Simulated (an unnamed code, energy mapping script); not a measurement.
# CaMn2P2: J from the energies of magnetic orders

Wanted: the magnetic order of CaMn2P2, its couplings and an estimate of its ordering temperature, by PBE.

Calculated with the unnamed code; PBE, broyden mixing with step 0.1, SCF threshold 1e-05 eV; plane waves, collinear spin, no spin–orbit coupling.

In doubt: warnings of the run leave room for a lower electronic state (steps 5, 6), so energies may not be the lowest and differences between runs may mislead.

## 1. The starting structure

It takes space group P-3m1 (No. 164, trigonal). Conventional cell: a = 3.795 Å, b = 3.795 Å, c = 6.782 Å, α = 90.00°, β = 90.00°, γ = 120.00°. Nearest to Ca lie 6 P at 2.91 Å. Nearest to Mn lie 4 P at 2.27 to 2.30 Å. P has 4 Mn at 2.27 to 2.30 Å and 3 Ca at 2.91 Å nearest. Farther neighbours are not listed.

The cell comes from a database of computed structures, and need not be the one that the compound takes in experiment.

No correction acts on the open shell here, which makes this the cheap baseline. Settings are also changed on purpose: broyden mixing with step 0.1, SCF threshold 1e-05 eV.

## 2. Run 1 (parallel; cell A, 5 atoms)

The parallel order is the zero of energy for this cell and mesh.

input.yaml

```yaml
crystal:
  lattice:
    - [3.794554727, 0.0, 0.0]
    - [-1.897277364, 3.28618079, 0.0]
    - [0.0, 0.0, 6.781744]
  atoms:
    - { symbol: Ca, position: [0.0, 0.0, 0.0] }
    - { symbol: Mn, position: [0.333333333, 0.666666667, 0.61665], spin: 3.5 }
    - { symbol: Mn, position: [0.666666667, 0.333333333, 0.38335], spin: 3.5 }
    - { symbol: P, position: [0.666666667, 0.333333333, 0.718005] }
    - { symbol: P, position: [0.333333333, 0.666666667, 0.281995] }
magnetization:
  spin_polarized: true
kpoints:
  mp_grid: { grid: [9, 9, 5] }
hamiltonian:
  xc: pbe
scf:
  occupations: { method: fermi_dirac, width: 0.1 }
  convergence: { dr2_threshold: 1.0e-05 }
  mixing: { algorithm: broyden, beta: 0.1 }
output:
  eigenvalues: true
```

Command:

```console
$ dft run input.yaml --threads 4 --pin off --max-ram 8192MiB --backend cpu --events-out ev --progress --plain --runs-dir out
```

Numbers of over 12 decimals in the logs are rounded to 6 here.

Log:

```text
Engine: dft, aarch64-unknown-linux-gnu
Pseudopotentials: kind: paw
Pseudopotential: Ca, paw, valence charge 10, recommended cutoff 420 eV (normal), Ca.paw
Pseudopotential: Mn, paw, valence charge 15, recommended cutoff 420 eV (normal), Mn.paw
Pseudopotential: P, paw, valence charge 5, recommended cutoff 420 eV (normal), P.paw
Functional definition: PBE
  parameter kappa = 0.804
  parameter beta = 0.066725
  exchange = pbe_x(kappa = kappa, mu = beta*pi^2/3)
  correlation = pbe_c(beta = beta)
Crystal: 5 atoms, lattice volume = 84.566 Å³
Basis set: ecut = 420 eV, 1643 PW (Γ)
Bands: 35, of which v1, the nominal top of the filled ones, is band 25 counted from 1 (24 counted from 0)
Symmetry: 12 space group operations
Space group: P-3m1 (ITA 164), of the structure as read, at distance tolerance 4.4e-5 Å
Magnetic group: BNS 164.85 (UNI 1315), of the structure as read, at distance tolerance 4.4e-5 Å
k-points: 50 of 405
Non-local potential: Ca, projectors of the file, l = 0: 3, l = 1: 2, l = 2: 2
Non-local potential: Mn, projectors of the file, l = 0: 3, l = 1: 2, l = 2: 3, l = 3: 1
Non-local potential: P, projectors of the file, l = 0: 2, l = 1: 2, l = 2: 2
PAW form: soft (Blöchl's): semilocal exchange-correlation on the pseudo side does not see the compensation charge
PAW one-centre angular grid: Ca, 110 points (default); XC on 64 Gauss nodes
PAW one-centre angular grid: Mn, 590 points (default); XC on 64 Gauss nodes
PAW one-centre angular grid: P, 110 points (default); XC on 64 Gauss nodes
Initial density: superposition of atomic densities (chi_scale 0.1, normalization cell, long waves kept (reshape's long-wave potential 0.13 eV rms))
Starting moments: Σ|m| = 7 μB on 2 of 5 sites
Initial wavefunctions: pseudopotential atomic-orbital guess
Functional: x = pbe(κ = 0.804, μ = 0.219515), c = pbe(β = 0.066725)
SCF iter   1: F=—  HF=-11130.920909 eV  |F-HF|=—  |Δ(HF+E_count)|=         —  Δρ=1.06e-1 (↑1.06e-1 ↓4.99e-2)  dr2=1.07e1  dr2_m=4.16e0  M=3.784 μB ∫|m|=4.341 μB  β_m=0.22  ethr=3.10e-3  ⟨swp⟩=9.4  Hψ=18405  notcnv=0
Mixer restart at iter 1: flushing history
preconditioner: auto → Kerker (q_TF=auto, 2.500 Å⁻¹)  [metal: Δε(μ)=0.011 eV  Ē_g=6.354 eV  σ=0.100 eV  W_gap=0.03  n_scr=22 (ndim 8)  ℏωp=20.6 eV  f_vac=0.000  D(μ)=3.70/eV (n_scr^D=36)]
spin=Collinear: Kerker preconditioning applied to the charge; magnetization (m = ρ↑ − ρ↓) channel mixes plain (no charge-response kernel on spin).
SCF iter   2: F=—  HF=-11129.849539 eV  |F-HF|=—  |Δ(HF+E_count)|=    1.07e0  Δρ=7.80e-2 (↑7.80e-2 ↓4.10e-2)  dr2=6.91e0  dr2_m=2.35e0  M=3.833 μB ∫|m|=4.387 μB  β_m=0.40  ethr=3.10e-3  ⟨swp⟩=2.1  Hψ=5073  notcnv=0  defer=50  κ⁻¹=1.0e0(r=1)
SCF iter   3: F=—  HF=-11127.840059 eV  |F-HF|=—  |Δ(HF+E_count)|=    2.01e0  Δρ=1.76e-2 (↑1.76e-2 ↓1.64e-2)  dr2=1.20e0  dr2_m=5.84e-3  M=3.933 μB ∫|m|=4.490 μB  β_m=0.40  ethr=3.10e-3  ⟨swp⟩=4.5  Hψ=7930  notcnv=0  defer=52  κ⁻¹=2.7e-4(r=2)
SCF iter   4: F=—  HF=-11128.668739 eV  |F-HF|=—  |Δ(HF+E_count)|=   8.29e-1  Δρ=1.26e-2 (↑8.53e-3 ↓1.26e-2)  dr2=4.85e-1  dr2_m=1.33e-2  M=3.856 μB ∫|m|=4.397 μB  β_m=0.40  ethr=2.40e-3  ⟨swp⟩=2.2  Hψ=5464  notcnv=0  defer=78  κ⁻¹=1.5e-4(r=3)
SCF iter   5: F=—  HF=-11129.236455 eV  |F-HF|=—  |Δ(HF+E_count)|=   5.68e-1  Δρ=7.20e-3 (↑7.20e-3 ↓7.12e-3)  dr2=1.98e-1  dr2_m=1.18e-2  M=3.821 μB ∫|m|=4.347 μB  β_m=0.40  ethr=9.70e-4  ⟨swp⟩=3.2  Hψ=5878  notcnv=0  defer=88  κ⁻¹=9.9e-5(r=4)
SCF iter   6: F=—  HF=-11129.460971 eV  |F-HF|=—  |Δ(HF+E_count)|=         —  Δρ=5.81e-3 (↑4.10e-3 ↓5.81e-3)  dr2=1.09e-1  dr2_m=3.49e-3  M=3.903 μB ∫|m|=4.412 μB  β_m=0.40  ethr=3.95e-4  ⟨swp⟩=2.1  Hψ=5840  notcnv=0  defer=96
Mixer restart at iter 6: flushing history
SCF iter   7: F=—  HF=-11129.457588 eV  |F-HF|=—  |Δ(HF+E_count)|=   3.38e-3  Δρ=4.86e-3 (↑3.90e-3 ↓4.86e-3)  dr2=1.06e-1  dr2_m=1.48e-3  M=3.899 μB ∫|m|=4.414 μB  β_m=0.40  ethr=2.18e-4  ⟨swp⟩=1.4  Hψ=4057  notcnv=0  defer=94  κ⁻¹=1.0e0(r=1)
SCF iter   8: F=—  HF=-11129.452147 eV  |F-HF|=—  |Δ(HF+E_count)|=   5.44e-3  Δρ=3.63e-3 (↑3.55e-3 ↓3.63e-3)  dr2=9.66e-2  dr2_m=4.05e-5  M=3.892 μB ∫|m|=4.417 μB  β_m=0.40  ethr=2.12e-4  ⟨swp⟩=2.0  Hψ=3858  notcnv=0  defer=96  κ⁻¹=1.2e-2(r=2)
[...]
SCF iter  13: F=—  HF=-11129.437223 eV  |F-HF|=—  |Δ(HF+E_count)|=   2.44e-3  Δρ=4.66e-4 (↑4.66e-4 ↓4.61e-4)  dr2=5.50e-4  dr2_m=3.22e-5  M=3.866 μB ∫|m|=4.380 μB  β_m=0.40  ethr=2.25e-6  ⟨swp⟩=2.0  Hψ=4702  notcnv=0  defer=97  κ⁻¹=2.6e-6(r=7)
SCF iter  14: F=—  HF=-11129.437547 eV  |F-HF|=—  |Δ(HF+E_count)|=   3.24e-4  Δρ=3.98e-4 (↑3.84e-4 ↓3.98e-4)  dr2=3.77e-4  dr2_m=6.46e-5  M=3.879 μB ∫|m|=4.395 μB  β_m=0.40  ethr=1.10e-6  ⟨swp⟩=2.2  Hψ=4973  notcnv=0  defer=97  κ⁻¹=9.5e-7(r=8)
SCF iter  15: F=—  HF=-11129.437779 eV  |F-HF|=—  |Δ(HF+E_count)|=   2.33e-4  Δρ=4.01e-4 (↑4.01e-4 ↓2.62e-4)  dr2=3.30e-4  dr2_m=2.30e-5  M=3.874 μB ∫|m|=4.391 μB  β_m=0.40  ethr=7.54e-7  ⟨swp⟩=2.0  Hψ=4731  notcnv=0  defer=99  κ⁻¹=7.5e-7(r=8)
SCF iter  16: F=—  HF=-11129.437805 eV  |F-HF|=—  |Δ(HF+E_count)|=   2.56e-5  Δρ=2.22e-4 (↑2.22e-4 ↓1.66e-4)  dr2=2.91e-5  dr2_m=2.45e-5  M=3.875 μB ∫|m|=4.392 μB  β_m=0.40  ethr=6.60e-7  ⟨swp⟩=2.0  Hψ=4972  notcnv=0  defer=97  κ⁻¹=3.6e-6(r=8)
SCF iter  17: F=—  HF=-11129.437805 eV  |F-HF|=—  |Δ(HF+E_count)|=   4.86e-7  Δρ=1.03e-4 (↑1.03e-4 ↓8.04e-5)  dr2=9.41e-6  dr2_m=1.56e-6  M=3.870 μB ∫|m|=4.384 μB  β_m=0.40  ethr=5.82e-8  ⟨swp⟩=2.0  Hψ=6136  notcnv=0  defer=97  κ⁻¹=1.8e-4(r=8)
SCF iter  18: F=—  HF=-11129.437797 eV  |F-HF|=—  |Δ(HF+E_count)|=   7.88e-6  Δρ=6.69e-5 (↑6.68e-5 ↓6.69e-5)  dr2=5.34e-6  dr2_m=1.17e-7  M=3.870 μB ∫|m|=4.384 μB  β_m=0.40  ethr=1.88e-8  ⟨swp⟩=2.1  Hψ=4447  notcnv=0  defer=99  κ⁻¹=2.6e-5(r=8)
SCF iter  19: F=—  HF=-11129.437799 eV  |F-HF|=—  |Δ(HF+E_count)|=   2.37e-6  Δρ=2.93e-5 (↑2.93e-5 ↓2.67e-5)  dr2=7.18e-7  dr2_m=3.69e-7  M=3.873 μB ∫|m|=4.388 μB  β_m=0.40  ethr=1.07e-8  ⟨swp⟩=2.0  Hψ=6251  notcnv=0  defer=99  κ⁻¹=9.0e-6(r=8)
SCF iter  20: F=—  HF=-11129.437800 eV  |F-HF|=—  |Δ(HF+E_count)|=   1.05e-6  Δρ=2.32e-5 (↑2.32e-5 ↓1.99e-5)  dr2=4.68e-7  dr2_m=1.93e-7  M=3.874 μB ∫|m|=4.389 μB  β_m=0.40  ethr=1.44e-9  ⟨swp⟩=2.0  Hψ=6109  notcnv=0  defer=99  κ⁻¹=4.9e-6(r=8)
SCF iter  21: F=—  HF=-11129.437801 eV  |F-HF|=—  |Δ(HF+E_count)|=   1.35e-6  Δρ=1.36e-5 (↑1.36e-5 ↓1.18e-5)  dr2=2.20e-7  dr2_m=1.05e-8  M=3.874 μB ∫|m|=4.390 μB  β_m=0.40  ethr=9.36e-10  ⟨swp⟩=2.0  Hψ=4939  notcnv=0  defer=99  κ⁻¹=8.5e-6(r=8)
SCF iter  22: F=-11129.437799 eV  HF=-11129.437800 eV  |F-HF|=1.50e-6  |Δ(HF+E_count)|=   9.78e-7  Δρ=8.13e-5 (↑8.13e-5 ↓1.72e-5)  dr2=4.97e-6  dr2_m=1.75e-6  M=3.873 μB ∫|m|=4.388 μB  ethr=4.39e-10  ⟨swp⟩=7.8  Hψ=12508  notcnv=0
SCF 1 converged in 22 iterations: F = -11129.437799 eV  dr2 = 4.97e-6
  greatest PAW one-centre occupation: 1.000 electrons in one spin orbital (limit 2), on the Mn atom at site 2 (counted from 0), in its partial waves of l = 1
this state was not tested for a lower state beside it, because the mixer in use, unlike msr1, does not test its closes by its own steps (another_mixer; see scf.mixing.algorithm and scf.lower_state_search)
SCF converged after 22 iterations
Magnetization: 3.8730 μB (26.9365 up, 23.0635 down)
Absolute magnetization: 4.3902 μB (∫|ρ↑−ρ↓|, with the PAW one-centre terms)
Spin contamination: 0.1336 ħ² per cell (⟨S²⟩ above its minimum at these occupations)
Per-site moments (μB) at R_I (Å): [(-0.00219407, 1.199580), (1.861234, 0.936187122057), (1.861234, 0.936187), (-0.077600, 0.936187), (-0.077600, 0.936187122057)]
Free energy (F): -11129.437799 eV
Harris-Foulkes:  -11129.437800 eV  (|F-HF|=1.50e-6)
Internal energy: -11129.327436 eV  (E = F + TS)
E sigma→0 (E₀):  -11129.382618 eV
Entropy (-TS):   -0.110363 eV (-22.073 meV/atom)
Fermi energy:    11.077432 eV
--- Per-component energies (eV) ---
  E_band       = -646.441387
  E_kinetic    = 1038.750778
  E_local      = -6184.905957  (includes V_loc(G=0)·N_el)
  E_nonlocal   = 613.513910
  E_hartree    = 2576.648868
  E_xc         = -491.734683
  E_vxc        = -589.331290  (∫ρ·V_xc dr)
  E_paw        = -4597.564357  (= ΣΔE_a)
  E_vpaw       = -677.975589  (= ΣTr[D̂ρ^β])
  E_aug_tail   = -0.000020  (compensation charges beyond the density's cutoff)
  E_ewald      = -4084.035975
  E_smearing   = -0.110363  (= −TS)
  E_closure    = -0.000000  (closes the sum)
  Σ components = -11129.437799   (vs F -11129.437799, Δ=0.00e0)
--- Band table (eV; the first three rows and the last of 100) ---
  k-point 0 ↑: bands = [... 21 lower, 9.1418, 9.8360, 10.3149, 10.3149, 12.4702, 12.4702, 13.0843, 13.4753, ... 6 higher]
  k-point 1 ↑: bands = [... 21 lower, 9.1729, 9.8332, 10.2855, 10.2855, 12.2765, 12.5022, 12.5022, 13.5796, ... 6 higher]
  k-point 2 ↑: bands = [... 21 lower, 9.2257, 9.8334, 10.2366, 10.2366, 11.6618, 12.5734, 12.5734, 13.2710, ... 6 higher]
  k-point 49 ↓: bands = [... 21 lower, 10.2977, 10.7041, 10.7041, 11.3844, 12.0063, 12.0063, 12.7335, 12.7335, ... 6 higher]
```

Elapsed: 11 s, on 4 threads of Arm Neoverse V1, shared host; peak memory 0.54 GiB.

The run ends ferromagnetic.

## 3. Run 2 (compensated +−; cell A, 5 atoms)

This order reverses 3 of the 3 neighbours at 2.70 Å, 0 of the 6 neighbours at 3.79 Å and 3 of the 3 neighbours at 4.66 Å, counted for an average magnetic atom.

Edit input.yaml of step 2 so:

```diff
@@ -8,3 +8,3 @@
     - { symbol: Mn, position: [0.333333333, 0.666666667, 0.61665], spin: 3.5 }
-    - { symbol: Mn, position: [0.666666667, 0.333333333, 0.38335], spin: 3.5 }
+    - { symbol: Mn, position: [0.666666667, 0.333333333, 0.38335], spin: -3.5 }
     - { symbol: P, position: [0.666666667, 0.333333333, 0.718005] }
```

Log:

```text
[...]
Crystal: 5 atoms, lattice volume = 84.566 Å³
Basis set: ecut = 420 eV, 1643 PW (Γ)
Bands: 35, of which v1, the nominal top of the filled ones, is band 25 counted from 1 (24 counted from 0)
Symmetry: 6 space group operations
[...]
k-points: 50 of 405 (time reversal used)
[...]
Starting moments: Σ|m| = 7 μB on 2 of 5 sites
Starting magnetic order: antiferromagnet; an inversion exchanges its spin sublattices: spin-degenerate at every k-point
[...]
SCF iter   1: F=—  HF=-11130.442176 eV  |F-HF|=—  |Δ(HF+E_count)|=         —  Δρ=5.42e-2 (↑5.42e-2 ↓5.42e-2)  dr2=9.66e0  dr2_m=1.28e0  M=-0.000 μB ∫|m|=5.580 μB  β_m=0.10  ethr=3.10e-3  ⟨swp⟩=9.3  Hψ=19241  notcnv=0  defer=4
[...]
SCF iter  18: F=-11129.452832 eV  HF=-11129.452835 eV  |F-HF|=3.30e-6  |Δ(HF+E_count)|=   6.22e-7  Δρ=3.23e-5 (↑3.12e-5 ↓3.23e-5)  dr2=4.65e-6  dr2_m=3.95e-8  M=0.000 μB ∫|m|=5.534 μB  ethr=1.07e-9  ⟨swp⟩=7.7  Hψ=14269  notcnv=0
SCF 1 converged in 18 iterations: F = -11129.452832 eV  dr2 = 4.65e-6
[...]
SCF converged after 18 iterations
Magnetization: 0.0000 μB (25.0000 up, 25.0000 down)
Absolute magnetization: 5.5350 μB (∫|ρ↑−ρ↓|, with the PAW one-centre terms)
[...]
Per-site moments (μB) at R_I (Å): [(1.8249259691740903e-7, 1.199580), (2.333191, 0.936187122057), (-2.333181, 0.936187), (-0.024033, 0.936187), (0.024032, 0.936187122057)]
Free energy (F): -11129.452832 eV
[...]
Internal energy: -11129.328466 eV  (E = F + TS)
E sigma→0 (E₀):  -11129.390649 eV
Entropy (-TS):   -0.124366 eV (-24.873 meV/atom)
Fermi energy:    11.140010 eV
[...]
--- Band table (eV; the first three rows and the last of 100) ---
  k-point 0 ↑: bands = [... 21 lower, 9.4572, 10.7827, 11.5142, 11.5142, 12.8590, 12.8590, 13.1182, 14.0247, ... 6 higher]
  k-point 1 ↑: bands = [... 21 lower, 9.4935, 10.7071, 11.4690, 11.4690, 12.6667, 12.8320, 12.8320, 14.2519, ... 6 higher]
  k-point 2 ↑: bands = [... 21 lower, 9.5548, 10.5715, 11.3950, 11.3950, 12.3005, 12.7916, 12.7916, 14.0621, ... 6 higher]
  k-point 49 ↓: bands = [... 21 lower, 9.1024, 9.7513, 9.9240, 10.2619, 11.0911, 11.7763, 12.0386, 12.8135, ... 6 higher]
```

Elapsed: 18 s, on 4 threads; peak memory 0.52 GiB; 69 s of CPU time.

The run ends antiferromagnetic, 4.02 meV a magnetic atom below the parallel order of its cell (energies taken at zero occupation width, not the printed F).

## 4. Order 3: parallel, cell B of 10 atoms

A new cell needs its own zero of energy.

input.yaml, the sections that differ from step 3:

```yaml
crystal:
  lattice:
    - [-3.794554727, 0.0, 0.0]
    - [-1.0e-09, 6.57236158, 0.0]
    - [1.897277364, -3.28618079, -6.781744]
  atoms:
    - { symbol: Ca, position: [0.0, 0.0, 0.0] }
    - { symbol: Ca, position: [0.5, 0.5, 0.0] }
    - { symbol: Mn, position: [0.691675, 0.025008333, 0.38335], spin: 3.5 }
    - { symbol: Mn, position: [0.191675, 0.525008334, 0.38335], spin: 3.5 }
    - { symbol: Mn, position: [0.308324999, 0.974991666, 0.61665], spin: 3.5 }
    - { symbol: Mn, position: [0.808325, 0.474991666, 0.61665], spin: 3.5 }
    - { symbol: P, position: [0.1409975, 0.807664166, 0.281995] }
    - { symbol: P, position: [0.6409975, 0.307664167, 0.281995] }
    - { symbol: P, position: [0.8590025, 0.192335834, 0.718005] }
    - { symbol: P, position: [0.3590025, 0.692335834, 0.718005] }
kpoints:
  mp_grid: { grid: [8, 5, 8] }
# magnetization, hamiltonian, scf, output: as in step 3
```

Log:

```text
[...]
Crystal: 10 atoms, lattice volume = 169.131 Å³
Basis set: ecut = 420 eV, 3295 PW (Γ)
Bands: 69, of which v1, the nominal top of the filled ones, is band 50 counted from 1 (49 counted from 0)
Symmetry: 8 space group operations
[...]
k-points: 93 of 320
[...]
Starting moments: Σ|m| = 14 μB on 4 of 10 sites
[...]
k-point 0 ↑: bands = [... 46 lower, 9.8332, 10.1411, 10.1532, 10.2090, 10.3134, 10.3137, 10.6463, 12.0534, ... 15 higher]
  k-point 1 ↑: bands = [... 46 lower, 9.8318, 10.1512, 10.1513, 10.2210, 10.3010, 10.3013, 10.6285, 11.8600, ... 15 higher]
  k-point 2 ↑: bands = [... 46 lower, 9.8296, 10.1480, 10.1743, 10.2505, 10.2707, 10.2710, 10.5732, 11.5312, ... 15 higher]
  k-point 92 ↓: bands = [... 46 lower, 10.8999, 11.1540, 11.7006, 11.7122, 11.7759, 11.8425, 11.8732, 12.0211, ... 15 higher]
[key lines of the parts left out:]
SCF converged after 21 iterations
Magnetization: 7.7529 μB (53.8765 up, 46.1235 down)
Free energy (F): -22258.875840 eV
Fermi energy:    11.073321 eV
```

The job ended after 1.8 min (4 threads; peak memory 1.6 GiB).

The run ends ferromagnetic. For each magnetic atom its energy differs from the parallel run of the first cell by -0.03 meV, an error that one common reference would have brought in.

## 5. Run 4 (compensated +−−+; cell B, 10 atoms)

This order reverses 2 of the 3 neighbours at 2.70 Å, 4 of the 6 neighbours at 3.79 Å and 0 of the 3 neighbours at 4.66 Å, counted for an average magnetic atom.

Edit input.yaml of step 4 so:

```diff
@@ -9,4 +9,4 @@
     - { symbol: Mn, position: [0.691675, 0.025008333, 0.38335], spin: 3.5 }
-    - { symbol: Mn, position: [0.191675, 0.525008334, 0.38335], spin: 3.5 }
-    - { symbol: Mn, position: [0.308324999, 0.974991666, 0.61665], spin: 3.5 }
+    - { symbol: Mn, position: [0.191675, 0.525008334, 0.38335], spin: -3.5 }
+    - { symbol: Mn, position: [0.308324999, 0.974991666, 0.61665], spin: -3.5 }
     - { symbol: Mn, position: [0.808325, 0.474991666, 0.61665], spin: 3.5 }
```

Log:

```text
[...]
Crystal: 10 atoms, lattice volume = 169.131 Å³
Basis set: ecut = 420 eV, 3295 PW (Γ)
Bands: 69, of which v1, the nominal top of the filled ones, is band 50 counted from 1 (49 counted from 0)
Symmetry: 4 space group operations
[...]
k-points: 93 of 320
[...]
Starting moments: Σ|m| = 14 μB on 4 of 10 sites
[...]
k-point 0 ↑: bands = [... 46 lower, 10.7060, 10.7692, 10.9199, 11.1044, 11.1221, 11.5447, 11.6862, 12.7196, ... 15 higher]
  k-point 1 ↑: bands = [... 46 lower, 10.6731, 10.7703, 10.9361, 11.0947, 11.1231, 11.5345, 11.6311, 12.5596, ... 15 higher]
  k-point 2 ↑: bands = [... 46 lower, 10.6025, 10.7712, 10.9208, 11.0698, 11.1374, 11.5134, 11.5176, 12.3431, ... 15 higher]
  k-point 92 ↓: bands = [... 46 lower, 9.8203, 10.0290, 10.0856, 10.7177, 11.1280, 11.1813, 11.7115, 11.8151, ... 15 higher]
[key lines of the parts left out:]
SCF converged after 19 iterations
Magnetization: -0.0000 μB (50.0000 up, 50.0000 down)
Free energy (F): -22258.760330 eV
Fermi energy:    11.108319 eV
```

The job ended after 96 s (4 threads; peak memory 1.6 GiB; 6.4 min of CPU time).

The run ends antiferromagnetic, 37.72 meV a magnetic atom above the parallel order of its cell (energies taken at zero occupation width, not the printed F).

## 6. Run 5 (compensated +−+−; cell B, 10 atoms)

This order reverses 1 of the 3 neighbours at 2.70 Å, 4 of the 6 neighbours at 3.79 Å and 3 of the 3 neighbours at 4.66 Å, counted for an average magnetic atom.

Edit input.yaml of step 5 so:

```diff
@@ -10,4 +10,4 @@
     - { symbol: Mn, position: [0.191675, 0.525008334, 0.38335], spin: -3.5 }
-    - { symbol: Mn, position: [0.308324999, 0.974991666, 0.61665], spin: -3.5 }
-    - { symbol: Mn, position: [0.808325, 0.474991666, 0.61665], spin: 3.5 }
+    - { symbol: Mn, position: [0.308324999, 0.974991666, 0.61665], spin: 3.5 }
+    - { symbol: Mn, position: [0.808325, 0.474991666, 0.61665], spin: -3.5 }
     - { symbol: P, position: [0.1409975, 0.807664166, 0.281995] }
```

Log:

```text
[...]
Crystal: 10 atoms, lattice volume = 169.131 Å³
Basis set: ecut = 420 eV, 3295 PW (Γ)
Bands: 69, of which v1, the nominal top of the filled ones, is band 50 counted from 1 (49 counted from 0)
Symmetry: 4 space group operations
[...]
k-points: 93 of 320
[...]
Starting moments: Σ|m| = 14 μB on 4 of 10 sites
[...]
k-point 0 ↑: bands = [... 46 lower, 10.4026, 10.7472, 10.7809, 11.0863, 11.3730, 11.8932, 11.9071, 12.5167, ... 15 higher]
  k-point 1 ↑: bands = [... 46 lower, 10.3919, 10.7529, 10.8036, 11.0530, 11.3759, 11.8635, 11.8794, 12.3692, ... 15 higher]
  k-point 2 ↑: bands = [... 46 lower, 10.3684, 10.7395, 10.8611, 11.0050, 11.3869, 11.7884, 11.7963, 12.1650, ... 15 higher]
  k-point 92 ↓: bands = [... 46 lower, 10.2027, 10.3186, 10.5168, 10.7549, 10.8364, 11.2490, 11.4043, 11.5975, ... 15 higher]
[key lines of the parts left out:]
SCF converged after 19 iterations
Magnetization: 0.0000 μB (50.0000 up, 50.0000 down)
Free energy (F): -22258.779873 eV
Fermi energy:    11.032651 eV
```

Run time: 89 s. Hardware: 4 threads; peak memory 1.7 GiB; 5.9 min of CPU time.

The run ends antiferromagnetic, 27.91 meV a magnetic atom above the parallel order of its cell (energies taken at zero occupation width, not the printed F).

(Part 1 of 2 ends here.)

[Logs and program files are shortened in this print: banners, set-up blocks, solver, clock and traceback lines can be left out without a mark of their own.]

[Logs are printed without paths, hosts, clocks, repeated set-up lines and the standing remarks that a program may print on its own settings, such as how far it seeks lower states.]

[Hosts, paths, dates, database ids (printed as entryN), source tags and the programs' standing remarks are cut or masked in the printed files.]

[Where a cell is said to come from a database of computed structures, the database is the Materials Project.]
